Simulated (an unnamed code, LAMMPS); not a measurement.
**Glassy 76SiO2-9BaO-7SrO-4Li2O-4ZrO2 (mol %) (128 atoms): where an added charge goes**

Does an extra electron or hole in glassy 76SiO2-9BaO-7SrO-4Li2O-4ZrO2 (mol %) (128 atoms) stay spread out, or do the atoms trap it?

Program: the unnamed code. Level of theory: Kohn-Sham DFT, PBE, PAW (set soft_2), plane waves. Results are calculated unless marked as measured.

**1. The structure**

The cell holds 128 atoms: 34 Si, 4 Ba, 3 Sr, 4 Li, 2 Zr and 81 O. Cell: a = 12.135 Å, b = 12.135 Å, c = 12.135 Å, α = 90.0°, β = 90.0°, γ = 90.0°. 128 atoms (34 Si, 4 Ba, 3 Sr, 4 Li, 2 Zr, 81 O) placed at random at 2.87 g/cm³, melted at 4000 K for 10 ps at fixed volume with the Morse and Coulomb pair potential with partial charges (Pedone, Malavasi, Menziani, Cormack and Segre, J. Phys. Chem. B 110, 11780 (2006)). Quenched from 4000 K to 300 K at 30 K/ps and fixed volume, held 10 ps at zero pressure, then minimised at fixed cell.

Limits known from the start: The quench rate of 30 K/ps is orders of magnitude faster than experiment, which tends to freeze in extra defects. The network of bonds at the start is that of the classical potential that made the cell, and needn't be the one that DFT or experiment would give. Only the Γ point is sampled, in a cell whose shortest periodic width is 12 Å. Spin–orbit coupling is left out, which matters for the levels of the heavy elements.

**2. Single point at the start**

The forces at the start show how far the geometry lies from a minimum of this functional.

input.yaml

```yaml
crystal:
  lattice:
    - [12.13478, 0.0, 0.0]
    - [0.0, 12.13478, 0.0]
    - [0.0, 0.0, 12.13478]
  atoms:
    - { symbol: Si, position: [0.93116, 0.67163, 0.68312] }
    - { symbol: Si, position: [0.39898, 0.3288, 0.58164] }
    - { symbol: Si, position: [0.97963, 0.09059, 0.2177] }
    - { symbol: Si, position: [0.6579, 0.30572, 0.04129] }
    - { symbol: Si, position: [0.18345, 0.07581, 0.64744] }
    - { symbol: Si, position: [0.6764, 0.78411, 0.14983] }
    - { symbol: Si, position: [0.51299, 0.99607, 0.98067] }
    - { symbol: Si, position: [0.60322, 0.11165, 0.1953] }
    - { symbol: Si, position: [0.74928, 0.28361, 0.46212] }
    - { symbol: Si, position: [0.58595, 0.62004, 0.42481] }
    - { symbol: Si, position: [0.98009, 0.12124, 0.98149] }
    - { symbol: Si, position: [0.0843, 0.32437, 0.28463] }
    - { symbol: Si, position: [0.02091, 0.36848, 0.95834] }
    - { symbol: Si, position: [0.24412, 0.60211, 0.43997] }
    - { symbol: Si, position: [0.45337, 0.79277, 0.27703] }
    - { symbol: Si, position: [0.12058, 0.50449, 0.64133] }
    - { symbol: Si, position: [0.35326, 0.15923, 0.21186] }
    - { symbol: Si, position: [0.43742, 0.0871, 0.64305] }
    - { symbol: Si, position: [0.4107, 0.23486, 0.98336] }
    - { symbol: Si, position: [0.22042, 0.20686, 0.43985] }
    - { symbol: Si, position: [0.88938, 0.47714, 0.33401] }
    - { symbol: Si, position: [0.18193, 0.01742, 0.09575] }
    - { symbol: Si, position: [0.65279, 0.02557, 0.7724] }
    - { symbol: Si, position: [0.32194, 0.43869, 0.24407] }
    - { symbol: Si, position: [0.50766, 0.93553, 0.4695] }
    - { symbol: Si, position: [0.74628, 0.53485, 0.11961] }
    - { symbol: Si, position: [0.45363, 0.39262, 0.80231] }
    - { symbol: Si, position: [0.53687, 0.38005, 0.36992] }
    - { symbol: Si, position: [0.36441, 0.75446, 0.60873] }
    - { symbol: Si, position: [0.84429, 0.54179, 0.8743] }
    - { symbol: Si, position: [0.82955, 0.70141, 0.45573] }
    - { symbol: Si, position: [0.15665, 0.79534, 0.95808] }
    [... 90 atom lines left out ...]
    - { symbol: O, position: [0.7269, 0.92223, 0.7394] }
    - { symbol: O, position: [0.86562, 0.82578, 0.43789] }
    - { symbol: O, position: [0.58882, 0.50257, 0.36175] }
    - { symbol: O, position: [0.83712, 0.68724, 0.59206] }
    - { symbol: O, position: [0.79386, 0.5635, 0.99555] }
    - { symbol: O, position: [0.25452, 0.70995, 0.97318] }
kpoints:
  mp_grid: { grid: [1, 1, 1] }
hamiltonian:
  xc: pbe
scf:
  occupations: { method: fixed }
output:
  forces: true
```

Command:

```
dft run input.yaml --threads 4 --pin off --max-ram 8192MiB --backend cpu --events-out ev --progress --plain --runs-dir out
```

Numbers of over 12 decimals in the logs are rounded to 6 here.

Log:

```text
[...]
Pseudopotentials: kind: paw
Pseudopotential: Si, paw, valence charge 4, recommended cutoff 420 eV (normal), Si.paw
Pseudopotential: Ba, paw, valence charge 10, recommended cutoff 420 eV (normal), Ba.paw
Pseudopotential: Sr, paw, valence charge 10, recommended cutoff 420 eV (normal), Sr.paw
Pseudopotential: Li, paw, valence charge 3, recommended cutoff 420 eV (normal), Li.paw
Pseudopotential: Zr, paw, valence charge 12, recommended cutoff 420 eV (normal), Zr.paw
Pseudopotential: O, paw, valence charge 6, recommended cutoff 420 eV (normal), O.paw
[...]
Crystal: 128 atoms, lattice volume = 1786.881 Å³
Basis set: ecut = 420 eV, 35033 PW (Γ), exchange–correlation on 180×180×180 points (8 copies of the dense FFT grid, shifted against one another)
Bands: 492, of which v1, the nominal top of the filled ones, is band 364 counted from 1 (363 counted from 0)
Symmetry: 1 space group operations
Space group: P1 (ITA 1), of the structure as read, at distance tolerance 1.2e-4 Å
k-points: 1
[...]
Initial density: superposition of atomic densities (neutral atoms: chi_scale 0, normalization atom), corrected by the library's trained network
Initial wavefunctions: pseudopotential atomic-orbital guess
[...]
SCF iter   1: F=—  HF=-111341.750994 eV  |F-HF|=—  |Δ(HF+E_count)|=         —  Δρ=2.12e-3  dr2=8.99e-2  ethr=1.77e-3  ⟨swp⟩=6.0  Hψ=1739  notcnv=0  defer=125
preconditioner: auto → Resta (q_TF=auto, 2.349 Å⁻¹)  ε∞=3.2  [insulator: Δε(μ)=3.471 eV  Ē_g=15.554 eV  n_scr=388 (ndim 8)  ℏωp=23.1 eV  f_vac=0.128  ε∞_Penn≈3.2]
SCF iter   2: F=—  HF=-111341.755042 eV  |F-HF|=—  |Δ(HF+E_count)|=   4.05e-3  Δρ=1.10e-3  dr2=2.03e-2  ethr=1.24e-5  ⟨swp⟩=3.0  Hψ=868  notcnv=0  defer=126
SCF iter   3: F=—  HF=-111341.759761 eV  |F-HF|=—  |Δ(HF+E_count)|=   4.72e-3  Δρ=4.98e-4  dr2=5.96e-3  ethr=2.79e-6  ⟨swp⟩=2.0  Hψ=666  notcnv=0  defer=112
automatic band count: iteration 3 solves 478 bands in place of 492: the levels show a gap, and the empty bands left out lie too high to hold charge; the band table lists the bands solved (type scf.n_extra_bands for more)
SCF iter   4: F=—  HF=-111341.760105 eV  |F-HF|=—  |Δ(HF+E_count)|=   3.44e-4  Δρ=1.42e-4  dr2=4.87e-4  ethr=8.19e-7  ⟨swp⟩=2.0  Hψ=666  notcnv=0  defer=112
SCF iter   5: F=—  HF=-111341.760190 eV  |F-HF|=—  |Δ(HF+E_count)|=   8.58e-5  Δρ=8.28e-5  dr2=1.15e-4  ethr=6.68e-8  ⟨swp⟩=2.0  Hψ=661  notcnv=0  defer=112
SCF iter   6: F=—  HF=-111341.760180 eV  |F-HF|=—  |Δ(HF+E_count)|=   1.04e-5  Δρ=2.94e-5  dr2=1.40e-5  ethr=1.58e-8  ⟨swp⟩=2.0  Hψ=709  notcnv=0  defer=112
SCF iter   7: F=—  HF=-111341.764572 eV  |F-HF|=—  |Δ(HF+E_count)|=   4.39e-3  Δρ=1.01e-5  dr2=1.56e-6  ethr=1.92e-9  ⟨swp⟩=2.0  Hψ=841  notcnv=0  defer=111
SCF iter   8: F=—  HF=-111341.764573 eV  |F-HF|=—  |Δ(HF+E_count)|=   1.08e-6  Δρ=5.73e-6  dr2=5.18e-7  ethr=2.14e-10  ⟨swp⟩=2.0  Hψ=710  notcnv=0  defer=111
SCF iter   9: F=-111341.764573 eV  HF=-111341.764573 eV  |F-HF|=2.01e-8  |Δ(HF+E_count)|=   1.03e-7  Δρ=1.34e-6  dr2=3.34e-8  ethr=1.37e-11  ⟨swp⟩=3.0  Hψ=1511  notcnv=0
SCF 1 converged in 9 iterations: F = -111341.764573 eV  dr2 = 3.34e-8
[...]
SCF converged after 9 iterations
Free energy (F): -111341.764573 eV
Harris-Foulkes:  -111341.764573 eV  (|F-HF|=2.01e-8)
Internal energy: -111341.764573 eV  (E = F + TS)
E sigma→0 (E₀):  -111341.764573 eV
Fermi energy:    4.183938 eV
--- Per-component energies (eV) ---
[...]
Σ components = -111341.764573   (vs F -111341.764573, Δ=0.00e0)
--- Forces (eV/Å), atoms counted from 1 ---
  atom   1  Si     1.82760696    -1.27428835    -0.28758940
  atom   2  Si     0.06858322    -2.22762139    -0.46376525
  atom   3  Si     2.13931948     1.23575421    -2.31292679
  atom   4  Si    -1.04434684    -0.66844864    -0.19698855
[...]
atom 128  O      2.37923849    -1.18867910     0.42945067
  max |Σ_I F_I| component: 5.78e-5 eV/Å
```

Wall time 16 s (4 threads of AMD EPYC 7R13 (Zen 3), shared host); peak memory 2.7 GiB; 59 s of CPU time.

The r.m.s. force at the start is 1.0 eV/Å.

**3. Relaxation**

The atoms are relaxed in the fixed cell, aiming at the force tolerance of the input.

input.yaml

```yaml
crystal:
  lattice:
    - [12.13478, 0.0, 0.0]
    - [0.0, 12.13478, 0.0]
    - [0.0, 0.0, 12.13478]
  atoms:
    [... the 128 atom lines of step 2 ...]
kpoints:
  mp_grid: { grid: [1, 1, 1] }
hamiltonian:
  xc: pbe
scf:
  occupations: { method: fixed }
output:
  forces: true
relax:
  f_tol: 0.05
  max_steps: 120
```

Log:

```text
[...]
Crystal: 128 atoms, lattice volume = 1786.881 Å³
Basis set: ecut = 420 eV, 35033 PW (Γ), exchange–correlation on 180×180×180 points (8 copies of the dense FFT grid, shifted against one another)
Bands: 492, of which v1, the nominal top of the filled ones, is band 364 counted from 1 (363 counted from 0)
Symmetry: 1 space group operations
[...]
k-points: 1
[...]
SCF iter   1: F=—  HF=-111341.750994 eV  |F-HF|=—  |Δ(HF+E_count)|=         —  Δρ=2.12e-3  dr2=8.99e-2  ethr=1.77e-3  ⟨swp⟩=6.0  Hψ=1739  notcnv=0  defer=125
[...]
SCF iter   6: F=-111341.764568 eV  HF=-111341.764568 eV  |F-HF|=1.26e-7  |Δ(HF+E_count)|=   1.17e-5  Δρ=2.94e-5  dr2=1.40e-5  ethr=8.59e-9  ⟨swp⟩=2.0  Hψ=1549  notcnv=0
SCF 1 converged in 6 iterations: F = -111341.764568 eV  dr2 = 1.40e-5
[...]
relax step   1: F+E_penalty+E_count = -111341.76456769 eV  Δ(F+E_penalty+E_count) = +0.000e0 eV  max|allowed force component| = 3.423e0 eV/Å  Δτ_max = 0.0000 Å  (6 SCF iters, dr2 threshold 6.25e-5 eV, accepted)
[... from here on, the SCF cycles and remarks between the steps are left out ...]
relax step   2: F+E_penalty+E_count = -111345.53356946 eV  Δ(F+E_penalty+E_count) = -3.769e0 eV  max|allowed force component| = 2.534e0 eV/Å  Δτ_max = 0.1966 Å  (6 SCF iters, dr2 threshold 1.00e-4 eV, accepted)
relax step   3: F+E_penalty+E_count = -111347.64535387 eV  Δ(F+E_penalty+E_count) = -2.112e0 eV  max|allowed force component| = 9.999e-1 eV/Å  Δτ_max = 0.1966 Å  (6 SCF iters, dr2 threshold 1.00e-4 eV, accepted)
relax step   4: F+E_penalty+E_count = -111348.20664210 eV  Δ(F+E_penalty+E_count) = -5.613e-1 eV  max|allowed force component| = 7.072e-1 eV/Å  Δτ_max = 0.1705 Å  (6 SCF iters, dr2 threshold 1.00e-4 eV, accepted)
relax step   5: F+E_penalty+E_count = -111348.56375375 eV  Δ(F+E_penalty+E_count) = -3.571e-1 eV  max|allowed force component| = 4.955e-1 eV/Å  Δτ_max = 0.1478 Å  (6 SCF iters, dr2 threshold 7.79e-5 eV, accepted)
relax step   6: F+E_penalty+E_count = -111348.70349710 eV  Δ(F+E_penalty+E_count) = -1.397e-1 eV  max|allowed force component| = 3.166e-1 eV/Å  Δτ_max = 0.1166 Å  (6 SCF iters, dr2 threshold 1.00e-4 eV, accepted)
relax step   7: F+E_penalty+E_count = -111348.78903585 eV  Δ(F+E_penalty+E_count) = -8.554e-2 eV  max|allowed force component| = 3.197e-1 eV/Å  Δτ_max = 0.2000 Å  (7 SCF iters, dr2 threshold 4.09e-5 eV, accepted)
relax step   8: F+E_penalty+E_count = -111348.85911160 eV  Δ(F+E_penalty+E_count) = -7.008e-2 eV  max|allowed force component| = 1.787e-1 eV/Å  Δτ_max = 0.1028 Å  (6 SCF iters, dr2 threshold 4.17e-5 eV, accepted)
relax step   9: F+E_penalty+E_count = -111348.89991841 eV  Δ(F+E_penalty+E_count) = -4.081e-2 eV  max|allowed force component| = 2.982e-1 eV/Å  Δτ_max = 0.2000 Å  (7 SCF iters, dr2 threshold 9.98e-6 eV, accepted)
relax step  10: F+E_penalty+E_count = -111348.94675958 eV  Δ(F+E_penalty+E_count) = -4.684e-2 eV  max|allowed force component| = 1.219e-1 eV/Å  Δτ_max = 0.0786 Å  (6 SCF iters, dr2 threshold 2.78e-5 eV, accepted)
relax step  11: F+E_penalty+E_count = -111348.98586049 eV  Δ(F+E_penalty+E_count) = -3.910e-2 eV  max|allowed force component| = 1.143e-1 eV/Å  Δτ_max = 0.2000 Å  (9 SCF iters, accepted)
relax step  12: F+E_penalty+E_count = -111349.01069428 eV  Δ(F+E_penalty+E_count) = -2.483e-2 eV  max|allowed force component| = 2.415e-1 eV/Å  Δτ_max = 0.1296 Å  (9 SCF iters, accepted)
relax step  13: F+E_penalty+E_count = -111349.02885885 eV  Δ(F+E_penalty+E_count) = -1.816e-2 eV  max|allowed force component| = 1.611e-1 eV/Å  Δτ_max = 0.0609 Å  (5 SCF iters, dr2 threshold 5.13e-5 eV, accepted)
relax step  14: F+E_penalty+E_count = -111349.04105736 eV  Δ(F+E_penalty+E_count) = -1.220e-2 eV  max|allowed force component| = 1.007e-1 eV/Å  Δτ_max = 0.0530 Å  (6 SCF iters, dr2 threshold 1.15e-5 eV, accepted)
relax step  15: F+E_penalty+E_count = -111349.04946401 eV  Δ(F+E_penalty+E_count) = -8.407e-3 eV  max|allowed force component| = 9.437e-2 eV/Å  Δτ_max = 0.0424 Å  (6 SCF iters, dr2 threshold 3.97e-6 eV, accepted)
relax step  16: F+E_penalty+E_count = -111349.05408950 eV  Δ(F+E_penalty+E_count) = -4.625e-3 eV  max|allowed force component| = 6.051e-2 eV/Å  Δτ_max = 0.0178 Å  (6 SCF iters, dr2 threshold 3.48e-6 eV, accepted)
relax step  17: F+E_penalty+E_count = -111349.05676503 eV  Δ(F+E_penalty+E_count) = -2.676e-3 eV  max|allowed force component| = 4.716e-2 eV/Å  Δτ_max = 0.0187 Å  (8 SCF iters, accepted)
SCF converged after 8 iterations
Free energy (F): -111349.056765 eV
[...]
Internal energy: -111349.056765 eV  (E = F + TS)
E sigma→0 (E₀):  -111349.056765 eV
Fermi energy:    4.386793 eV
[...]
Σ components = -111349.056765   (vs F -111349.056765, Δ=0.00e0)
--- Forces (eV/Å), atoms counted from 1 ---
  atom   1  Si     0.00205954     0.00370112    -0.00028258
  atom   2  Si    -0.00547150    -0.00393034     0.01142252
  atom   3  Si    -0.01077520    -0.00080138    -0.01477627
  atom   4  Si    -0.00915402    -0.01557947    -0.00901743
[...]
atom 128  O      0.01274637    -0.00389823    -0.00612302
  max |Σ_I F_I| component: 7.03e-5 eV/Å
--- Relaxed structure (17 steps of the walk, 17 accepted, 0 SCFs on fresh bases) ---
  F+E_penalty+E_count = -111349.05676503 eV   max|allowed force component| = 4.716e-2 eV/Å
  atoms:
    - { symbol: Si, position: [0.932928, 0.674806, 0.689797] }
    - { symbol: Si, position: [0.404008, 0.318141, 0.590397] }
    - { symbol: Si, position: [0.981187, 0.085845, 0.221620] }
    - { symbol: Si, position: [0.661810, 0.302603, 0.045392] }
[...]
- { symbol: O, position: [0.234397, 0.683552, 0.991016] }
```

Run time: 3.5 min. Hardware: 4 threads; peak memory 2.6 GiB; 13 min of CPU time.

The relaxation converged after 17 steps, 7.29 eV below its start, with a largest force component of 0.047 eV/Å.

(Continued in part 2 of 4.)

[Logs are printed without paths, hosts, clocks, repeated set-up lines and the standing remarks that a program may print on its own settings, such as how far it seeks lower states.]

[Hosts, paths, dates, database ids (printed as entryN), source tags and the programs' standing remarks are cut or masked in the printed files.]
